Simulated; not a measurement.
# ZnCu2GeS4: which shell does photoemission see at 21.2 and 60 eV? (LDA)

The valence band of ZnCu2GeS4 mixes several shells. Work out by hand which one leads the spectrum's area at each photon energy.

Filled states come from the projected DOS of the program (LDA, plane waves); cross sections σ and asymmetry parameters β are those of free atoms in a Dirac–Hartree–Slater calculation. A shell's area is states × σ × angular factor, which is 1 − β·P₂(cos θ)/2 for unpolarised light, with θ = 54.7° from the beam and P₂ = 0.001.

**At 21.2 eV** (states counted from 11.2 eV below the zero; other shells add 2.5 to the products' sum of 82.3):

| shell | filled states a cell | cross section (Mb an electron) | β | angular factor | product | share by hand (%) | share in the simulated spectrum (%) |
| --- | --- | --- | --- | --- | --- | --- | --- |
| Ge 3d | 0.02 | 0 | 0.00 | 1.00 | 0 | 0 | 0 |
| Zn 3d | 19.80 | 0.394 | 0.01 | 1.00 | 7.8 | 9 | 9 |
| Cu 3d | 38.95 | 0.796 | -0.20 | 1.00 | 31 | 38 | 38 |
| S 3p | 38.07 | 1.08 | 1.85 | 1.00 | 41 | 50 | 50 |

**At 60 eV** (states counted from 27.3 eV below the zero; other shells add 3.2 to the products' sum of 77.3):

```
shell  filled states a cell  cross section (Mb an electron)      β  angular factor  product  share by hand (%)  share in the simulated spectrum (%)
Ge 3d                 20.00                           0.459  -0.15            1.00     9.17                 12                                   11
Zn 3d                 19.94                           0.934   0.19            1.00     18.6                 24                                   24
Cu 3d                 39.18                            1.01   0.34            1.00     39.4                 51                                   52
 S 3p                 38.31                           0.182   1.01            1.00     6.99                  9                                    9
```

S 3p leads at 21.2 eV and Cu 3d at 60 eV. Between the two energies σ of S 3p changes by a factor 0.17 and that of Cu 3d by 1.3, so their ratio moves 7.5-fold in favour of the second. The simulated spectrum uses the same rule on the energy-resolved DOS, so the two share columns agree within a few points.

Only crystals where the two columns agree within 4 points and the lead is clear are worked in this form. Free-atom cross sections ignore the solid's final states, no escape depth or background enters, and the count of states a shell hangs on the projection.

The run (SCF, states at listed k-points, bands and DOS, LDA, ZnCu2GeS4, 16 atoms, k-mesh 4×4×4, cutoff 420 eV, dense mesh 6×6×6) took 3.7 min on 4 threads of Arm Neoverse V2, shared host.

[Logs are printed without paths, hosts, clocks, repeated set-up lines and the standing remarks that a program may print on its own settings, such as how far it seeks lower states.]
